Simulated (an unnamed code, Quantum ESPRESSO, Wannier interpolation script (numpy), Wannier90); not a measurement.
## SnP: intrinsic spin Hall effect

How well does SnP turn a charge current into a spin current?

Program: the unnamed code. Level of theory: PBE, plane waves, spinors with spin–orbit coupling; Wannier interpolation. Results are calculated unless marked as measured.

## 1. The structure

Symmetry: I4mm, No. 107, tetragonal system. The conventional cell has a = 3.831 Å, b = 3.831 Å, c = 5.963 Å, α = 90.00°, β = 90.00°, γ = 90.00°. Nearest to Sn lie 5 P at 2.55 to 2.74 Å. Nearest to P lie 5 Sn at 2.55 to 2.74 Å. Farther neighbours are not listed.

As a file:

```cif
data_structure
_symmetry_space_group_name_H-M 'I4mm'
_symmetry_Int_Tables_number 107
_cell_length_a 3.8310
_cell_length_b 3.8310
_cell_length_c 5.9630
_cell_angle_alpha 90.000
_cell_angle_beta 90.000
_cell_angle_gamma 90.000
_cell_volume 87.52
loop_
_atom_site_label
_atom_site_type_symbol
_atom_site_symmetry_multiplicity
_atom_site_Wyckoff_symbol
_atom_site_fract_x
_atom_site_fract_y
_atom_site_fract_z
_atom_site_occupancy
Sn1 Sn 2 a 0.00000 0.00000 0.00000 1
P1 P 2 a 0.00000 0.00000 0.42800 1
```

The cell is taken from the Crystallography Open Database. 

## 2. Self-consistent run

Without spin–orbit coupling the spin Hall conductivity of a non-magnetic crystal vanishes, so the run uses two-component states. It also sets the energy scale for the windows of the Wannier step. A path through the zone is solved too, as a test for the model.

input.yaml reads:

```yaml
crystal:
  lattice:
    - [-1.9155, 1.9155, 2.9815]
    - [1.9155, -1.9155, 2.9815]
    - [1.9155, 1.9155, -2.9815]
  atoms:
    - { symbol: Sn, position: [0.0, 0.0, 0.0] }
    - { symbol: P, position: [0.428, 0.428, 0.0] }
kpoints:
  mp_grid: { grid: [8, 8, 8] }
  band_path:
    path:
      - [0.0, 0.0, 0.0]
      - [0.0, 0.0, 0.5]
      - [0.25, 0.25, 0.25]
      - [0.0, 0.5, 0.0]
      - [0.0, 0.0, 0.0]
      - [0.5, 0.5, -0.5]
    npoints: 15
scf:
  occupations: { method: fermi_dirac, width: 0.05 }
  n_extra_bands: 9
  max_iter: 120
hamiltonian:
  xc: pbe
magnetization:
  noncollinear: true
  spin_orbit: true
output:
  write_bands: true
  eigenvalues: true
checkpoint:
  write: ck
```

Started as:

```sh
$ dft run input.yaml --threads 2 --pin off --max-ram 6144MiB --backend cpu --events-out ev --progress --plain --runs-dir out
```

Numbers of over 12 decimals in the logs are rounded to 6 here.

The program printed:

```text
scf.n_extra_bands = 9 over 19 filled bands (N_el = 19.0): the run solves 28 bands
Engine: dft, aarch64-unknown-linux-gnu
Pseudopotentials: kind: paw_fr
Pseudopotential: Sn, paw_fr, valence charge 14, recommended cutoff 420 eV (normal), Sn.paw#standard-fr
Pseudopotential: P, paw_fr, valence charge 5, recommended cutoff 420 eV (normal), P.paw#standard-fr
Functional definition: PBE
  parameter kappa = 0.804
  parameter beta = 0.066725
  exchange = pbe_x(kappa = kappa, mu = beta*pi^2/3)
  correlation = pbe_c(beta = beta)
non-collinear run that drives no moment, with spin-orbit: no starting moment large enough to seed its density (crystal.atoms[].spin), no starting occupations that ask for one, no magnetisation constraint and no magnetic field, so the semilocal B_xc is pinned to zero
Crystal: 2 atoms, lattice volume = 43.758 Å³
Basis set: ecut = 420 eV, 869 PW (Γ)
Bands: 28, of which v1, the nominal top of the filled ones, is band 19 counted from 1 (18 counted from 0)
Symmetry: 8 space group operations + 8 with time reversal
Magnetic group: BNS 107.228 (UNI 888), of the structure as read, at distance tolerance 3.5e-5 Å
k-points: 59 of 512 (time reversal used)
Projection manifold: j_resolved (fully-relativistic pseudo-atomic orbitals)
Non-local potential: Sn, projectors of the file, l = 0: 2, l = 1: 4, l = 2: 4, l = 3: 4
Non-local potential: P, projectors of the file, l = 0: 2, l = 1: 4, l = 2: 4
PAW form: soft (Blöchl's): semilocal exchange-correlation on the pseudo side does not see the compensation charge
PAW one-centre angular grid: Sn, 590 points (default); XC on 64 Gauss nodes
PAW one-centre angular grid: P, 110 points (default); XC on 64 Gauss nodes
Initial density: superposition of atomic densities (chi_scale 0.1, normalization cell, long waves kept (reshape's long-wave potential 0.00 eV rms))
Initial wavefunctions: pseudopotential atomic-orbital guess
Functional: x = pbe(κ = 0.804, μ = 0.219515), c = pbe(β = 0.066725)
SCF iter   1: F=—  HF=-6782.155688 eV  |F-HF|=—  |Δ(HF+E_count)|=         —  Δρ=2.87e-2  dr2=5.01e-1  dr2_m=0.00e0 (ungated)  ethr=3.10e-3  |M|=0.00e0 ∫|m|=0.00e0 μB  |m|>n=0.0e0 m-floor=0.0e0 τ_xc=0.0e0  β_m=0.30  ⟨swp⟩=8.8  Hψ=10531  notcnv=0  defer=30
preconditioner: auto → Kerker (q_TF=auto, 2.374 Å⁻¹)  [metal: Δε(μ)=0.010 eV  Ē_g=18.131 eV  σ=0.050 eV  W_gap=0.05  n_scr=14 (ndim 8)  ℏωp=24.5 eV  f_vac=0.000  D(μ)=0.87/eV (n_scr^D=0)]
spin=Noncollinear: Kerker preconditioning applied to the charge; magnetization (m_x, m_y, m_z) channels mix plain (no charge-response kernel on spin).
SCF iter   2: F=—  HF=-6782.092779 eV  |F-HF|=—  |Δ(HF+E_count)|=   6.29e-2  Δρ=2.16e-2  dr2=2.71e-1  dr2_m=0.00e0 (ungated)  ethr=2.64e-3  |M|=0.00e0 ∫|m|=0.00e0 μB  |m|>n=0.0e0 m-floor=0.0e0 τ_xc=0.0e0  β_m=0.65  ⟨swp⟩=1.2  Hψ=2144  notcnv=0  defer=56
SCF iter   3: F=—  HF=-6782.037813 eV  |F-HF|=—  |Δ(HF+E_count)|=   5.50e-2  Δρ=3.99e-3  dr2=5.79e-3  dr2_m=0.00e0 (ungated)  ethr=1.43e-3  |M|=0.00e0 ∫|m|=0.00e0 μB  |m|>n=0.0e0 m-floor=0.0e0 τ_xc=0.0e0  β_m=0.82  ⟨swp⟩=2.5  Hψ=2310  notcnv=0  defer=143
SCF iter   4: F=—  HF=-6782.039384 eV  |F-HF|=—  |Δ(HF+E_count)|=   1.57e-3  Δρ=1.47e-3  dr2=7.62e-4  dr2_m=0.00e0 (ungated)  ethr=3.05e-5  |M|=0.00e0 ∫|m|=0.00e0 μB  |m|>n=0.0e0 m-floor=0.0e0 τ_xc=0.0e0  β_m=0.76  ⟨swp⟩=2.0  Hψ=3096  notcnv=0  defer=154
SCF iter   5: F=—  HF=-6782.039226 eV  |F-HF|=—  |Δ(HF+E_count)|=   1.59e-4  Δρ=5.51e-4  dr2=1.56e-4  dr2_m=0.00e0 (ungated)  ethr=4.01e-6  |M|=0.00e0 ∫|m|=0.00e0 μB  |m|>n=0.0e0 m-floor=0.0e0 τ_xc=0.0e0  β_m=0.88  ⟨swp⟩=2.0  Hψ=2599  notcnv=0  defer=154
SCF iter   6: F=—  HF=-6782.039319 eV  |F-HF|=—  |Δ(HF+E_count)|=   9.39e-5  Δρ=1.34e-4  dr2=1.10e-5  dr2_m=0.00e0 (ungated)  ethr=8.21e-7  |M|=0.00e0 ∫|m|=0.00e0 μB  |m|>n=0.0e0 m-floor=0.0e0 τ_xc=0.0e0  β_m=0.94  ⟨swp⟩=2.1  Hψ=1973  notcnv=0  defer=154
SCF iter   7: F=—  HF=-6782.039326 eV  |F-HF|=—  |Δ(HF+E_count)|=   6.12e-6  Δρ=3.10e-5  dr2=3.95e-7  dr2_m=0.00e0 (ungated)  ethr=5.78e-8  |M|=0.00e0 ∫|m|=0.00e0 μB  |m|>n=0.0e0 m-floor=0.0e0 τ_xc=0.0e0  β_m=0.97  ⟨swp⟩=2.1  Hψ=2210  notcnv=0  defer=154
SCF iter   8: F=-6782.039326 eV  HF=-6782.039326 eV  |F-HF|=6.53e-10  |Δ(HF+E_count)|=   4.91e-9  Δρ=3.37e-6  dr2=5.38e-9  dr2_m=0.00e0 (ungated)  ethr=5.26e-10  |M|=0.00e0 ∫|m|=0.00e0 μB  |m|>n=0.0e0 m-floor=0.0e0 τ_xc=0.0e0  ⟨swp⟩=10.2  Hψ=7238  notcnv=0
SCF 1 converged in 8 iterations: F = -6782.039326 eV  dr2 = 5.38e-9
  greatest PAW one-centre occupation: 0.991 electrons in one spin orbital (limit 2), on the Sn atom at site 0 (counted from 0), in its partial waves of l = 2
NSCF: frozen V_eff on 76 k-points
SCF converged after 8 iterations
Magnetization: |M| = 0.0000 μB,  M = (+0.0000, +0.0000, +0.0000) μB
Absolute magnetization: 0.0000 μB (∫|m|)
  site 0: m = (+0.0000, +0.0000, +0.0000) μB, |m| = 0.0000 μB  (R = 1.05 Å)
  site 1: m = (+0.0000, +0.0000, +0.0000) μB, |m| = 0.0000 μB  (R = 1.05 Å)
Free energy (F): -6782.039326 eV
Harris-Foulkes:  -6782.039326 eV  (|F-HF|=6.53e-10)
Internal energy: -6782.032288 eV  (E = F + TS)
E sigma→0 (E₀):  -6782.035807 eV
Entropy (-TS):   -0.007037 eV (-3.519 meV/atom)
Fermi energy:    10.199564 eV
--- Per-component energies (eV) ---
  E_band       = -73.524901
  E_kinetic    = 257.269031
  E_local      = -980.088442  (includes V_loc(G=0)·N_el)
  E_nonlocal   = 2.246209
  E_hartree    = 584.227852
  E_xc         = -444.250424
  E_vxc        = -156.934929  (∫ρ·V_xc dr)
  E_paw        = -4708.955147  (= ΣΔE_a)
  E_vpaw       = -364.471611  (= ΣTr[D̂ρ^β])
  E_aug_tail   = 0.000003  (compensation charges beyond the density's cutoff)
  E_ewald      = -1492.481370
  E_smearing   = -0.007037  (= −TS)
  E_closure    = -0.000000  (closes the sum)
  Σ components = -6782.039326   (vs F -6782.039326, Δ=0.00e0)
--- Band table (eV; the first three rows and the last of 59) ---
  k-point 0: bands = [... 15 lower, 8.4954, 8.6711, 8.6711, 8.9496, 8.9496, 14.1036, 14.1036, 14.6728, ... 5 higher]
  k-point 1: bands = [... 15 lower, 8.0861, 8.4378, 8.4842, 10.9056, 10.9248, 13.3295, 13.4785, 13.9263, ... 5 higher]
  k-point 2: bands = [... 15 lower, 7.1367, 7.3894, 7.4674, 9.7493, 9.8398, 12.8588, 12.8661, 14.1862, ... 5 higher]
  k-point 58: bands = [... 15 lower, 6.6723, 6.7905, 6.7905, 6.9220, 6.9220, 12.8461, 12.8461, 17.8163, ... 5 higher]
```

The job ended after 13 s (2 threads of Arm Neoverse V2, shared host; peak memory 0.48 GiB; 25 s of CPU time).

In the SCF lines HF is the Harris–Foulkes energy and dr2 the Hartree energy of the density residual, in eV; the loop may stop once dr2 is under the threshold and the program's other checks hold. Hψ counts applications of the Hamiltonian.

This step gave:

- Fermi energy: 10.20 eV

The run, held to time reversal, converged; its Fermi energy lies at 10.20 eV on this program's zero.

## 3. The Wannier set

The dense sums are done on a tight-binding model made from this coarse mesh. The frozen window covers the Fermi energy, where the model has to be best; the outer window reaches high to give the trial orbitals states to project on.

Trial orbitals: Sn 5s, Sn 5p, P 3s and P 3p (16 spinor functions). The windows are counted from the Fermi energy of the run before: outer to 13.6 eV above it, frozen to 2.5 eV.

input.yaml, the sections that differ from step 2:

```yaml
kpoints:
  mp_grid: { grid: [8, 8, 8] }
checkpoint:
  read: ck
output:
  wannier:
    kmesh: [5, 5, 5]
    projections:
      - { species: Sn, l: s, shell: 5 }
      - { species: Sn, l: p, shell: 5 }
      - { species: P, l: s, shell: 3 }
      - { species: P, l: p, shell: 3 }
    seedname: w
    disentanglement: { window: [-3.3, 23.81], frozen_window: [-3.3, 12.69] }
# crystal, scf, hamiltonian, magnetization: as in step 2
```

The program printed:

```text
[...]
Crystal: 2 atoms, lattice volume = 43.758 Å³
Basis set: ecut = 420 eV, 869 PW (Γ)
Bands: 28, of which v1, the nominal top of the filled ones, is band 19 counted from 1 (18 counted from 0)
Symmetry: 8 space group operations + 8 with time reversal
[...]
k-points: 59 of 512 (time reversal used)
Projection manifold: j_resolved (fully-relativistic pseudo-atomic orbitals)
[...]
Stability of the state it starts from, as read at its close in the noncollinear treatment: not read negative (Ritz values of 1 − χ₀K, real part plus size of imaginary part, from 0.97 to 1.1, by its mixing steps under the symmetry group of the SCF that read it)
[...]
iter 1 solved again at ethr=9.57e-7 eV; its pass at ethr=3.10e-3 eV (dr2=1.82e-4 eV) is discarded
SCF iter   1: F=—  HF=-6782.039324 eV  |F-HF|=—  |Δ(HF+E_count)|=         —  Δρ=3.82e-6  dr2=5.68e-9  dr2_m=0.00e0 (ungated)  ethr=9.57e-7  |M|=0.00e0 ∫|m|=0.00e0 μB  |m|>n=0.0e0 m-floor=0.0e0 τ_xc=0.0e0  β_m=0.30  ⟨swp⟩=3.2  Hψ=14708  notcnv=0
eigensolver tolerance schedule: the retry pair's looser diagonalisation over-reported the residual by 32025.73 of it (diagonalisation noise at an unbounded share of the residual, at the tolerance the schedule requests for it); recorded, not acted on — ethr = c·dr2/N_el stays at c = 1.0e-1
[...]
SCF iter   2: F=—  HF=-6782.039326 eV  |F-HF|=—  |Δ(HF+E_count)|=   1.23e-6  Δρ=2.80e-6  dr2=3.90e-9  dr2_m=0.00e0 (ungated)  ethr=2.99e-11  |M|=0.00e0 ∫|m|=0.00e0 μB  |m|>n=0.0e0 m-floor=0.0e0 τ_xc=0.0e0  β_m=0.38  ⟨swp⟩=8.3  Hψ=7503  notcnv=0
SCF iter   3: F=-6782.039326 eV  HF=-6782.039326 eV  |F-HF|=2.82e-10  |Δ(HF+E_count)|=  3.31e-10  Δρ=2.03e-6  dr2=2.03e-9  dr2_m=0.00e0 (ungated)  ethr=2.05e-11  |M|=0.00e0 ∫|m|=0.00e0 μB  |m|>n=0.0e0 m-floor=0.0e0 τ_xc=0.0e0  ⟨swp⟩=1.0  Hψ=3550  notcnv=0
SCF 1 converged in 3 iterations: F = -6782.039326 eV  dr2 = 2.03e-9
[...]
NSCF: frozen V_eff on 21 k-points
WARN: eigensolver did not converge in 7 slots of this pass, the one above among them; of largest residual over every band (k=12): 2 band(s) unlocked (lowest unlocked band 26, counted from 0; max residual 1.07e-4 eV among the unlocked bands, 1.07e-4 eV over every band); of lowest unlocked band (k=1): band 26
the Wannier pass solved 21 of the 125 points of its mesh, and has the states at the others by symmetry: states obtained by the crystal's operations at points that were solved too leave a residual of 2.44e-13 eV (read by the count's bands and the next), within 8.33e-6 eV
[...]
SCF converged after 3 iterations
Magnetization: |M| = 0.0000 μB,  M = (+0.0000, +0.0000, +0.0000) μB
Absolute magnetization: 0.0000 μB (∫|m|)
  site 0: m = (+0.0000, +0.0000, +0.0000) μB, |m| = 0.0000 μB  (R = 1.05 Å)
  site 1: m = (+0.0000, +0.0000, +0.0000) μB, |m| = 0.0000 μB  (R = 1.05 Å)
Free energy (F): -6782.039326 eV
[...]
Internal energy: -6782.032288 eV  (E = F + TS)
E sigma→0 (E₀):  -6782.035807 eV
Entropy (-TS):   -0.007037 eV (-3.519 meV/atom)
Fermi energy:    10.199564 eV
[...]
--- Band table (eV; the first three rows and the last of 59) ---
  k-point 0: bands = [... 15 lower, 8.4954, 8.6711, 8.6711, 8.9496, 8.9496, 14.1036, 14.1036, 14.6728, ... 5 higher]
  k-point 1: bands = [... 15 lower, 8.0861, 8.4378, 8.4842, 10.9056, 10.9248, 13.3295, 13.4785, 13.9263, ... 5 higher]
  k-point 2: bands = [... 15 lower, 7.1367, 7.3894, 7.4674, 9.7493, 9.8398, 12.8588, 12.8661, 14.1862, ... 5 higher]
  k-point 58: bands = [... 15 lower, 6.6723, 6.7905, 6.7905, 6.9220, 6.9220, 12.8461, 12.8461, 17.8163, ... 5 higher]
```

Run time: 14 s. Hardware: 2 threads; peak memory 0.5 GiB.

The run warns that some states missed the solver's threshold; the test on the path below shows whether that reached the model.

The run wrote the overlaps, projections and energies for the next step.

## 4. Sums over the zone

The spin Berry curvature peaks sharply where spin–orbit coupling splits states near the Fermi energy, so the sum is repeated on finer meshes, and a temperature smooths the occupation step.

A script picks the subspace from the projections, lowers the spread by a short descent, and takes spin and orbital operators from the orthonormalised projections. Pairs of states closer than 0.02 eV are damped in the spin and orbital sums (the key broadening serves the optics alone). Meshes are rounded to multiples of the Wannier mesh, and the results are averaged over the point group, which imposes its zeros and equalities. The tops of the windows are set anew from the energies on the Wannier mesh. 

berry.in reads:

```
seed = w
model = projections
fermi_energy = 10.19956
temperature = 300
threads = 2
electrons = 9
meshes = 30 30 30  70 70 70  105 105 105
reduce_mesh = true
outer_window = -3.3 22.30
frozen_window = -3.3 13.20
subspace_iterations = 15
spread_steps = 150
start = atomic
broadening = 0.1
plane = -0.0 -0.5 -0.5  0 1 0  0 0 1
plane_points = 61
node_window = 0.2
node_mesh = 14
bands_file = bands.tsv
path = 0 0 0  -0 0 0.5  0.25 0.25 0.25  -0 0.5 0  0 0 0  0.5 0.5 -0.5
check_window = 1.5
```

Started as:

```sh
$ python berry.py berry.in
```

The program printed:

```text
Wannier interpolation of Berry-phase quantities

 bands 40, functions 16, k-points 125 (5 5 5), neighbours 10
 states in the outer window: 20 to 28; frozen: 10 to 14
 subspace: Omega_I = 26.6496 A^2 after 15 iterations; least singular value of the projections 1.45e-04; spread descent 58 steps; share on the trial orbitals 0.9728
 total spread 36.4045 A^2
   n      centre (A)                     spread (A^2)
   1    0.0000    0.0000    0.5689     2.1483
   2    0.0000    0.0000    0.5689     2.1483
   3    0.0000    0.0000   -0.8614     1.8497
   4    0.0000    0.0000   -0.8614     1.8497
   5    0.0001    0.0000    0.1859     3.6293
   6    0.0001    0.0000    0.1859     3.6292
[...]
sums are averaged over 16 operations of the point group (8 with time reversal)
 Fermi level of the model for 9 electrons at 300 K: 10.0923 eV (-107 meV from the typed one)

 bands on the path within 1.5 eV of the Fermi level: miss against the run's own, r.m.s. 71.0 meV, largest 399 meV (341 levels)
 model ready after 8 s

 anomalous Hall conductivity at the Fermi level (S/cm)
   mesh            T = 0: yz          zx          xy    |  T: yz          zx          xy       seconds   points summed
   30   30   30          0.0         0.0         0.0  |         0.0         0.0         0.0       5.2     27000
   70   70   70          0.0         0.0         0.0  |         0.0         0.0         0.0       5.9     30500
  105  105  105          0.0         0.0         0.0  |         0.0         0.0         0.0      17.2     90750
 mesh 30 30 30: spin Hall z:xy x:yz y:zx    -491.7      60.6      58.2; orbital    -917.5    -634.1    -452.1; Nernst   0.000   0.000   0.000
 mesh 70 70 70: spin Hall z:xy x:yz y:zx    -505.2      60.2      57.4; orbital    -920.0    -634.5    -451.9; Nernst   0.000   0.000   0.000
 mesh 105 105 105: spin Hall z:xy x:yz y:zx    -501.8      60.1      57.2; orbital    -920.3    -634.3    -451.9; Nernst   0.000   0.000   0.000
 largest part removed by the averaging on the shifted mesh 30 30 30 (noise of model and mesh): ahc 0, shc 41, ohc 3

 at the Fermi level, T = 300 K: states below 9.000, density of states 0.513 /eV a cell
[...]
plasma energies xx yy zz (eV):    8.705    8.705    3.313
[...]
spin Hall conductivity ((hbar/e) S/cm); rows current, columns field
   x         0.0        0.0        0.0
             0.0        0.0       60.1
             0.0      -57.2        0.0
   y         0.0        0.0      -60.1
             0.0        0.0        0.0
            57.2        0.0        0.0
   z         0.0     -501.8        0.0
           501.8        0.0        0.0
             0.0        0.0        0.0
 orbital (atom-centred) Hall conductivity ((hbar/e) S/cm); rows current, columns field
   x         0.0        0.0        0.0
             0.0        0.0     -634.3
             0.0      451.9        0.0
   y         0.0        0.0      634.3
             0.0        0.0        0.0
          -451.9        0.0        0.0
   z         0.0     -920.3        0.0
           920.3        0.0        0.0
             0.0        0.0        0.0
 Berry curvature dipole D_ab:   0.0000   0.0132   0.0000  -0.0132   0.0000   0.0000   0.0000   0.0000   0.0000

[...]
curvature map on 61 x 61 points: largest |Omega| x y z (A^2)        4.7        4.7        7.2

 touching points of neighbouring bands within 0.2 eV: 2 found (0 s; the search isn't exhaustive)
    k (fractional)              lower band  E-EF (eV)  Chern number
  -0.1189  -0.1189   0.1189        9       0.062 line or unresolved
   0.1659   0.1659  -0.1659        9      -0.146 line or unresolved

 done after 37 s
```

It took 38 s on 2 threads; peak memory 0.21 GiB.

The model misses the run's bands near the Fermi energy by more than 50 meV r.m.s. or 400 meV, so its sums are not taken as properties.

This step gave:

| Item | Value |
| --- | --- |
| least singular value of the projections | 1.45e-4 |
| miss along the path near the Fermi energy, r.m.s. | 0.07104 eV |
| miss along the path near the Fermi energy, largest | 0.3991 eV |

[end of part 1 of 2]

[Logs and program files are shortened in this print: banners, set-up blocks, solver, clock and traceback lines can be left out without a mark of their own.]

[Logs are printed without paths, hosts, clocks, repeated set-up lines and the standing remarks that a program may print on its own settings, such as how far it seeks lower states.]

[Hosts, paths, dates, database ids (printed as entryN), source tags and the programs' standing remarks are cut or masked in the printed files.]

[Where a cell is said to come from a database of computed structures, the database is the Materials Project.]

[Lattice constants of own cells that a recipe calls measured were typed without a cited source.]

[This study's Quantum ESPRESSO runs used version 7.5.]
